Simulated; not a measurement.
## CsSnBr3, mode at q = (0, -0.5, -0.5) of 24.1i cm⁻¹, pattern of space group no. 127: energy from the parent against largest atomic shift, fitted and tested on a withheld row

System: CsSnBr3, mode at q = (0, -0.5, -0.5) of 24.1i cm⁻¹, pattern of space group no. 127, 2 Cs, 2 Sn and 6 Br in the cell. Cell as run: a = 5.765, b = 8.153, c = 8.153 Å, angles 90.0, 90.0, 90.0°, 10 atoms. From the study “CsSnBr3 (Pm-3m): following an unstable mode”.

Method: DFT PBEsol, scalar-relativistic, plane waves, PAW; PAW set soft_1. Settings shared by all rows: cutoff 420 eV, 6×6×6 k-mesh. Of the 4 patterns followed to their end from this parent, this one reaches the lowest energy. Another end point lies within 1 meV/atom; how such a difference moves with mesh and cutoff was not tested. Each path keeps the symmetry of its pattern, so a lower phase may lie along a pattern not tried. An optical mode within 15 cm⁻¹ of zero is at the mercy of small errors in the force constants, and even its sign is uncertain. Spin-orbit coupling is left out, which can matter for the heavy elements here.

Computed values, one withheld:

| largest atomic shift (Å) | energy from the parent (meV/atom) |
| --- | --- |
| 0 | 0.000 |
| 0.04 | -0.048 |
| 0.08 | -0.191 |
| 0.14 | -0.566 |
| 0.22 | -1.294 |
| 0.32 | -2.333 |
| 0.45 | ? |
| 0.6 | -1.713 |

What energy from the parent should the row at largest atomic shift = 0.45 Å hold? Fit a suitable law to the other rows.

**Law.** Measured from the parent, where it is zero, the energy is expanded in even powers of the amplitude, as for a mode whose two signs are alike. In symbols, E = c2 u² + c4 u⁴ + c6 u⁶, with energy from the parent in meV/atom.

**Fit.** Least squares on 6 rows gives c2 = -30.3319, c4 = 74.7844 and c6 = -10.4076.

| largest atomic shift (Å) | computed | fit | computed − fit |
| --- | --- | --- | --- |
| 0.04 | -0.048 | -0.0483 | 0.0003 |
| 0.08 | -0.191 | -0.1911 | 0.0001 |
| 0.14 | -0.566 | -0.5659 | -0.0001 |
| 0.22 | -1.294 | -1.2941 | 0.0001 |
| 0.32 | -2.333 | -2.3330 | 0.0000 |
| 0.6 | -1.713 | -1.7130 | 0.0000 |

The quadratic term is negative, so the parent is unstable along this mode; the fit's minimum lies at u = 0.461 Å, 3.17 meV/atom down.

**Prediction.** At largest atomic shift = 0.45 Å the law predicts -3.1620 meV/atom. The computed value is -3.162 meV/atom, within one unit of its last digit of the prediction. The row lies between fitted rows, so this is an interpolation. The miss is of the size of the rounding of the printed values.

Wall times in the study that this comes from, which may hold more runs than are used here (PBEsol, CsSnBr3, cutoff 420 eV), all on 4 threads of Arm Neoverse V1, shared host:

| run | atoms | k-mesh | q-mesh | runs | wall time |
| --- | --- | --- | --- | --- | --- |
| SCF | 5 | 4×4×4 | – | 1 | 1.2 s |
| cell relaxation | 5 | 6×6×6 | – | 2 | 7.2 to 7.6 s each |
| DFPT phonons | 5 | 6×6×6 | – | 1 | 42 s |
| DFPT phonons | 5 | 6×6×6 | 2×2×2 | 3 | 3.9 to 4.7 min each |
| SCF | 5 | 6×6×6 | – | 2 | 2.1 to 2.8 s each |
| SCF | 10 | 6×6×6 | – | 8 | 17 s each |

[Hosts, paths, dates, database ids (printed as entryN), source tags and the programs' standing remarks are cut or masked in the printed files.]
